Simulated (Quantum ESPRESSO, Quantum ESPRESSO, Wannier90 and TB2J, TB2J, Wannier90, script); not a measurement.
# Ni3Pt: a test of exchange couplings that could not be completed

Aim: exchange couplings of Ni3Pt from a Wannier model, and a test of them on the energies of other orders.

Program: Quantum ESPRESSO, Wannier90 and TB2J. Level of theory: PBE, plane waves, collinear spins. Results are calculated unless marked as measured.

## (1) Set-up

It takes space group Pm-3m (No. 221, cubic). Conventional cell: a = 3.625 Å, b = 3.625 Å, c = 3.625 Å, α = 90.00°, β = 90.00°, γ = 90.00°. Nearest to Ni lie 8 Ni at 2.56 Å and 4 Pt at 2.56 Å. Pt has 12 Ni at 2.56 Å nearest. Farther neighbours are not listed.

The cell is taken from the Materials Project. The cell comes from a database of computed structures and need not be a phase that has been made.

## (2) Collinear state

Isotropic couplings come from the two spin channels of a collinear state, so this run has no spin–orbit coupling. It also sets the energy scale for the windows.

Starting order: parallel moments.

scf.in

```
&control
  calculation = 'scf', prefix = 'w', outdir = './tmp', pseudo_dir = './pseudo'
/
&system
  ibrav = 0, nat = 4, ntyp = 2
  ecutwfc = 83
  occupations = 'smearing', smearing = 'fd', degauss = 0.003675
  nbnd = 55
  nspin = 2
  starting_magnetization(1) = 0.083
/
&electrons
  conv_thr = 1e-09, mixing_beta = 0.4, mixing_mode = 'plain', electron_maxstep = 100
/
CELL_PARAMETERS angstrom
 3.62456679 0.00000000 0.00000000
 0.00000000 3.62456679 0.00000000
 0.00000000 0.00000000 3.62456679
ATOMIC_SPECIES
 Ni 1.0 Ni.upf
 Pt 1.0 Pt.upf
ATOMIC_POSITIONS crystal
 Ni 0.50000000 0.00000000 0.50000000
 Ni 0.00000000 0.50000000 0.50000000
 Ni 0.50000000 0.50000000 0.00000000
 Pt 0.00000000 0.00000000 0.00000000
K_POINTS automatic
 6 6 6 0 0 0
```

On the command line:

```
$ OMP_NUM_THREADS=1 mpirun -n 4 pw.x -nk 4 -in scf.in > scf.out
```

Numbers of over 12 decimals in the logs are rounded to 6 here.

Log:

```text
[excerpt: banner, timings and solver notes left out]
Program PWSCF v.7.5 starts
     bravais-lattice index     =            0
     lattice parameter (alat)  =       6.8494  a.u.
     unit-cell volume          =     321.3401 (a.u.)^3
     number of atoms/cell      =            4
     number of atomic types    =            2
     number of electrons       =        72.00
     number of Kohn-Sham states=           55
     kinetic-energy cutoff     =      83.0000  Ry
     charge density cutoff     =     332.0000  Ry
     scf convergence threshold =      1.0E-09
     mixing beta               =       0.4000
     number of iterations used =            8  plain     mixing
     Exchange-correlation= PBE
                           (   1   4   3   4   0   0   0)
     celldm(1)=   6.849439  celldm(2)=   0.000000  celldm(3)=   0.000000
     celldm(4)=   0.000000  celldm(5)=   0.000000  celldm(6)=   0.000000
     crystal axes: (cart. coord. in units of alat)
               a(1) = (   1.000000   0.000000   0.000000 )
               a(2) = (   0.000000   1.000000   0.000000 )
               a(3) = (   0.000000   0.000000   1.000000 )
     reciprocal axes: (cart. coord. in units 2 pi/alat)
               b(1) = (  1.000000  0.000000  0.000000 )
               b(2) = (  0.000000  1.000000  0.000000 )
               b(3) = (  0.000000  0.000000  1.000000 )
     PseudoPot. # 1 for Ni read from file:
     ./pseudo/Ni.upf
     Pseudo is Norm-conserving + core correction, Zval = 18.0
     Generated using ONCVPSP code by D. R. Hamann
     PseudoPot. # 2 for Pt read from file:
     ./pseudo/Pt.upf
     Pseudo is Norm-conserving + core correction, Zval = 18.0
     Generated using ONCVPSP code by D. R. Hamann
     atomic species   valence    mass     pseudopotential
     Ni               18.00     1.00000     Ni( 1.00)
     Pt               18.00     1.00000     Pt( 1.00)
     Starting magnetic structure
     atomic species   magnetization
     Ni              0.083
     Pt              0.000
     48 Sym. Ops., with inversion, found
   Cartesian axes
     site n.     atom                  positions (alat units)
         1        Ni     tau(   1) = (   0.5000000   0.0000000   0.5000000  )
         2        Ni     tau(   2) = (   0.0000000   0.5000000   0.5000000  )
         3        Ni     tau(   3) = (   0.5000000   0.5000000   0.0000000  )
[... cut ...]
    18.1610  18.4357  18.5119  18.5325  18.6213  18.6304  18.7556  18.7615
    20.2476  20.3492  20.4745  20.5198  20.5591  20.6165  22.5590  22.7835
    26.0503  27.0250  29.0268  29.0729  37.4313  37.6587  37.6698  39.2404
    39.8678  40.2134  40.8780  40.9765  42.1371  42.5698  44.0580
          k = 0.3333-0.5000-0.5000 (  4120 PWs)   bands (ev):
   -82.6006 -82.6006 -82.6006 -78.3002 -43.0069 -42.9931 -42.9868 -42.9868
   -42.9042 -42.9042 -42.8981 -42.8845 -42.8766 -32.4263 -32.4263 -32.4243
    14.4833  14.6798  14.6798  15.4782  16.9693  17.4493  18.1797  18.3025
    18.3025  18.4355  18.4355  18.6023  18.7994  18.9167  18.9167  18.9611
    20.1751  20.3456  20.3456  20.3889  21.0398  21.0398  21.5060  21.5108
    26.3249  27.5045  27.7425  27.7425  38.3084  38.3084  38.9515  39.4909
    40.2237  40.2237  41.4837  41.5485  42.2131  43.4149  44.3399
          k =-0.5000-0.5000-0.5000 (  4032 PWs)   bands (ev):
   -82.6003 -82.6003 -82.6003 -78.3001 -43.0136 -42.9923 -42.9923 -42.9923
   -42.8974 -42.8974 -42.8974 -42.8759 -42.8759 -32.4256 -32.4256 -32.4256
    14.4532  14.4532  14.4532  15.4924  17.3072  17.3072  18.2796  18.2796
    18.2796  18.5033  18.5033  18.5033  19.5854  19.8599  19.8599  19.8599
    20.2916  20.2916  20.2916  20.5859  20.5859  20.5859  20.6095  20.6095
    25.2673  27.0617  27.0617  27.0617  39.2180  39.2180  39.2180  39.9194
    41.0075  41.0075  41.0075  42.9642  42.9642  45.1688  45.1688
     the Fermi energy is    20.2385 ev
!    total energy              =   -1267.93909445 Ry
     estimated scf accuracy    <          2.5E-10 Ry
     smearing contrib. (-TS)   =      -0.00389000 Ry
     internal energy E=F+TS    =   -1267.93520445 Ry
     The total energy is F=E-TS. E is the sum of the following terms:
     one-electron contribution =    -547.46397680 Ry
     hartree contribution      =     323.22933583 Ry
     xc contribution           =    -176.18694151 Ry
     ewald contribution        =    -867.51362197 Ry
     total magnetization       =     2.68 Bohr mag/cell
     absolute magnetization    =     2.96 Bohr mag/cell
     convergence has been achieved in  14 iterations
     XML data file, charge density, pseudopotentials, collected wavefunctions
     Called by init_run:
     Called by electrons:
     Called by c_bands:
     Called by *egterg:
     Called by h_psi:
                                        0.00s GPU  (     422 calls)
     General routines
     Parallel routines
=------------------------------------------------------------------------------=
   JOB DONE.
=------------------------------------------------------------------------------=
=------------------------------------------------------------------------------=
   JOB DONE.
=------------------------------------------------------------------------------=
```

Elapsed: 34 s, on 4 MPI ranks of Arm Neoverse V2, shared host; 2.3 min of CPU time.

Numbers from this step:

```
Fermi energy           : 20.24 eV
magnetization          : 2.68 μB
absolute magnetization : 2.96 μB
```

Spin moment in the sphere by atom:

| atom | spin moment in the sphere (μB) |
| --- | --- |
| Ni1 | 0.805 |
| Ni2 | 0.805 |
| Ni3 | 0.805 |
| Pt4 | 0.379 |

The run ends ferromagnetic, in the typed pattern.

## (3) Non-self-consistent run

This interface needs every point of a uniform mesh, without symmetry, and many empty states for the outer window.

nscf.in

```
&control
  calculation = 'nscf', prefix = 'w', outdir = './tmp', pseudo_dir = './pseudo', verbosity = 'low'
/
&system
  ibrav = 0, nat = 4, ntyp = 2
  ecutwfc = 83
  occupations = 'smearing', smearing = 'fd', degauss = 0.003675
  nbnd = 90
  nspin = 2
  starting_magnetization(1) = 0.083
  nosym = .true., noinv = .true.
/
&electrons
  conv_thr = 1e-09, mixing_beta = 0.4, mixing_mode = 'plain', electron_maxstep = 100, diago_full_acc = .true.
/
CELL_PARAMETERS angstrom
 3.62456679 0.00000000 0.00000000
 0.00000000 3.62456679 0.00000000
 0.00000000 0.00000000 3.62456679
ATOMIC_SPECIES
 Ni 1.0 Ni.upf
 Pt 1.0 Pt.upf
ATOMIC_POSITIONS crystal
 Ni 0.50000000 0.00000000 0.50000000
 Ni 0.00000000 0.50000000 0.50000000
 Ni 0.50000000 0.50000000 0.00000000
 Pt 0.00000000 0.00000000 0.00000000
K_POINTS crystal
64
 0.0000000000 0.0000000000 0.0000000000 0.01562500
 0.0000000000 0.0000000000 0.2500000000 0.01562500
 0.0000000000 0.0000000000 0.5000000000 0.01562500
 ... (the rest of the uniform mesh)
```

On the command line:

```
$ OMP_NUM_THREADS=1 mpirun -n 4 pw.x -nk 4 -in nscf.in > nscf.out
```

Log:

```text
[excerpt: banner, timings and solver notes left out]
[banner, memory and clock lines left out]
     bravais-lattice index     =            0
     lattice parameter (alat)  =       6.8494  a.u.
     unit-cell volume          =     321.3401 (a.u.)^3
     number of atoms/cell      =            4
     number of atomic types    =            2
     number of electrons       =        72.00
     number of Kohn-Sham states=           90
     kinetic-energy cutoff     =      83.0000  Ry
     charge density cutoff     =     332.0000  Ry
[...]
new r_m :   0.2917 (alat units)  1.9979 (a.u.) for type    2
     The potential is recalculated from file :
     ./tmp/w.save/charge-density
     Starting wfcs are   40 randomized atomic wfcs +   50 random wfcs
     Band Structure Calculation
     End of band structure calculation
     Number of k-points >= 100: set verbosity='high' to print the bands.
     the Fermi energy is    20.2508 ev
     (compare with:    20.2385 eV, computed in scf)
     XML data file, pseudopotentials, collected wavefunctions
                                        0.00s GPU  (    1164 calls)
                                        0.00s GPU  (    1164 calls)
```

The job ended after 2.1 min (4 MPI ranks).

## (4) The interface to Wannier90, spin up

Overlaps and projections are written for Wannier90; the same call with spin_component = 'down' serves the other channel.

pw2wan.in

```
&inputpp
  outdir = './tmp', prefix = 'w', seedname = 'w_up'
  write_mmn = .true., write_amn = .true., spin_component = 'up'
/
```

On the command line:

```
$ OMP_NUM_THREADS=1 mpirun -n 4 pw2wannier90.x -in pw2wan.in > pw2wannier90_up.out
```

Log:

```text
[excerpt: banner, timings and solver notes left out]
[banner, memory and clock lines left out]
     Reading nscf_save data
     ./tmp/w.save/
     IMPORTANT: XC functional enforced from input :
     Exchange-correlation= PBE
                           (   1   4   3   4   0   0   0)
     Any further DFT definition will be discarded
     Please, verify this is what you really want
     Reading collected, re-writing distributed wavefunctions
      Spin CASE ( up )
  Wannier mode is: standalone
  -----------------
  *** Reading nnkp
  -----------------
[...]
[... cut ...]
    0.000000    0.000000    0.000000  2  4  1    1.000000
    0.000000    0.000000    0.000000  2  5  1    1.000000
  Reading data about k-point neighbours
  All neighbours are found
  Opening pp-files
  *** Compute  A projections
  Number of local k points =      128
  AMN calculated
  ---------------
  *** Compute  M
  ---------------
  Number of local k points =      128
  MMN calculated
  *** Orbital terms are not computed
  *** SHC terms are not computed
  ----------------
  *** Write bands
  ----------------
  *** Plot info is not printed
  *** Parity info is not printed
  ------------
  *** Stop pp
  ------------
     Internal routines:
     Internal routines:
```

Run time: 26 s. Hardware: 4 MPI ranks; 1.7 min of CPU time.

## (5) Wannier90, spin up

The subspace is chosen for smoothness across the zone with the frozen states kept; with no localisation steps the functions are the projections of the trial orbitals on that subspace.

w_up.win

```
num_wann = 36
num_bands = 74
exclude_bands = 1-16
dis_win_max = 72.15
dis_froz_max = 23.24
dis_num_iter = 100
dis_conv_tol = 1e-7
dis_mix_ratio = 0.8
num_iter = 0
conv_tol = 1e-6
conv_window = 4
num_print_cycles = 50
guiding_centres = true
write_hr = true
write_xyz = true
begin projections
f=0.500000,0.000000,0.500000:s;p;d
f=0.000000,0.500000,0.500000:s;p;d
f=0.500000,0.500000,0.000000:s;p;d
f=0.000000,0.000000,0.000000:s;p;d
end projections
begin unit_cell_cart
ang
 3.62456679 0.00000000 0.00000000
 0.00000000 3.62456679 0.00000000
 0.00000000 0.00000000 3.62456679
end unit_cell_cart
begin atoms_frac
Ni 0.50000000 0.00000000 0.50000000
Ni 0.00000000 0.50000000 0.50000000
Ni 0.50000000 0.50000000 0.00000000
Pt 0.00000000 0.00000000 0.00000000
end atoms_frac
mp_grid = 4 4 4
begin kpoints
 0.0000000000 0.0000000000 0.0000000000
 0.0000000000 0.0000000000 0.2500000000
 0.0000000000 0.0000000000 0.5000000000
 ... (the rest of the uniform mesh)
end kpoints
```

On the command line:

```
$ OMP_NUM_THREADS=1 mpirun -n 4 wannier90.x w_up > wannier90_up.out
```

Log:

```text
[excerpt: banners, tables of k-points and intermediate centres left out]
                                    SYSTEM
                                    ------
                              Lattice Vectors (Ang)
                    a_1     3.624567   0.000000   0.000000
                    a_2     0.000000   3.624567   0.000000
                    a_3     0.000000   0.000000   3.624567
                   Unit Cell Volume:      47.61769  (Ang^3)
                        Reciprocal-Space Vectors (Ang^-1)
                    b_1     1.733500   0.000000   0.000000
[...]
 All done: wannier90 exiting
```

Read from the output:

* gauge-invariant spread: 19.91 Å²
* diagonal spread: 0 Å²
* off-diagonal spread: 16.83 Å²
* total spread: 36.74 Å²

Interpolated by postw90 (geninterp) along a path through the zone, the model misses the run's bands near the Fermi energy by 5.9 meV r.m.s. (45 meV at most).

## (6) Wannier90, spin down

w_dn.win is the same file as w_up.win; the overlaps are those of the other spin channel.

On the command line:

```
$ OMP_NUM_THREADS=1 mpirun -n 4 wannier90.x w_dn > wannier90_dn.out
```

Log:

```text
[excerpt: banners, tables of k-points and intermediate centres left out]
                                    SYSTEM
                                    ------
                              Lattice Vectors (Ang)
                    a_1     3.624567   0.000000   0.000000
                    a_2     0.000000   3.624567   0.000000
                    a_3     0.000000   0.000000   3.624567
                   Unit Cell Volume:      47.61769  (Ang^3)
                        Reciprocal-Space Vectors (Ang^-1)
                    b_1     1.733500   0.000000   0.000000
[...]
 All done: wannier90 exiting
```

Numbers from this step:

```yaml
gauge_invariant_spread: 20.09 Å²
diagonal_spread: 0 Å²
off_diagonal_spread: 16.96 Å²
total_spread: 37.06 Å²
```

Interpolated by postw90 (geninterp) along a path through the zone, the model misses the run's bands near the Fermi energy by 5.4 meV r.m.s. (44 meV at most).

## (7) Couplings by TB2J

On the command line:

```
$ OMP_NUM_THREADS=1 wann2J.py --posfile POSCAR --efermi 20.2385 --kmesh 7 7 7 --elements Ni --prefix_up w_up --prefix_down w_dn --emin -10.7 --nz 60 --rcut 8 --np 1 --output_path TB2J_results > tb2j.out
```

Log:

```text
TB2J version 0.9.22
Copyright (C) 2018-2026  TB2J group.
This software is distributed with the 2-Clause BSD License, without any warranty. For more details, see the LICENSE file delivered with this software.
Reading atomic structure from file ./POSCAR.
Reading Wannier90 hamiltonian: spin up.
Reading Wannier90 hamiltonian: spin down.
Starting to calculate exchange.
Using CPU for calculation.
starting to prepare eigenvalues and eigenvectors for 343 k-points...
Finished preparing eigenvalues and eigenvectors.
starting to prepare eigenvalues and eigenvectors for 343 k-points...
Finished preparing eigenvalues and eigenvectors.
A gap is found at -10.645857, set emin to it.
Green's function Calculation started.
All calculation finished. The results are in TB2J_results directory.
```

The first shells as TB2J gives them (meV; mean, least and largest), not tested:

| pair | distance (Å) | pairs | mean | least | largest |
| --- | --- | --- | --- | --- | --- |
| Ni-Ni | 2.563 | 24 | 3.01 | 3.01 | 3.02 |
| Ni-Ni | 3.625 | 18 | 0.167 | 0.0765 | 0.349 |
| Ni-Ni | 4.439 | 48 | 0.523 | 0.522 | 0.525 |
| Ni-Ni | 5.126 | 36 | 0.238 | -0.0178 | 0.368 |
| Ni-Ni | 5.731 | 48 | 0.0454 | 0.0434 | 0.0474 |

(Continued in part 2 of 2.)

[Logs and program files are shortened in this print: banners, set-up blocks, solver, clock and traceback lines can be left out without a mark of their own.]

[Logs are printed without paths, hosts, clocks, repeated set-up lines and the standing remarks that a program may print on its own settings, such as how far it seeks lower states.]

[Hosts, paths, dates, database ids (printed as entryN), source tags and the programs' standing remarks are cut or masked in the printed files.]

[Where a cell is said to come from a database of computed structures, the database is the Materials Project.]

[Lattice constants of own cells that a recipe calls measured were typed without a cited source.]
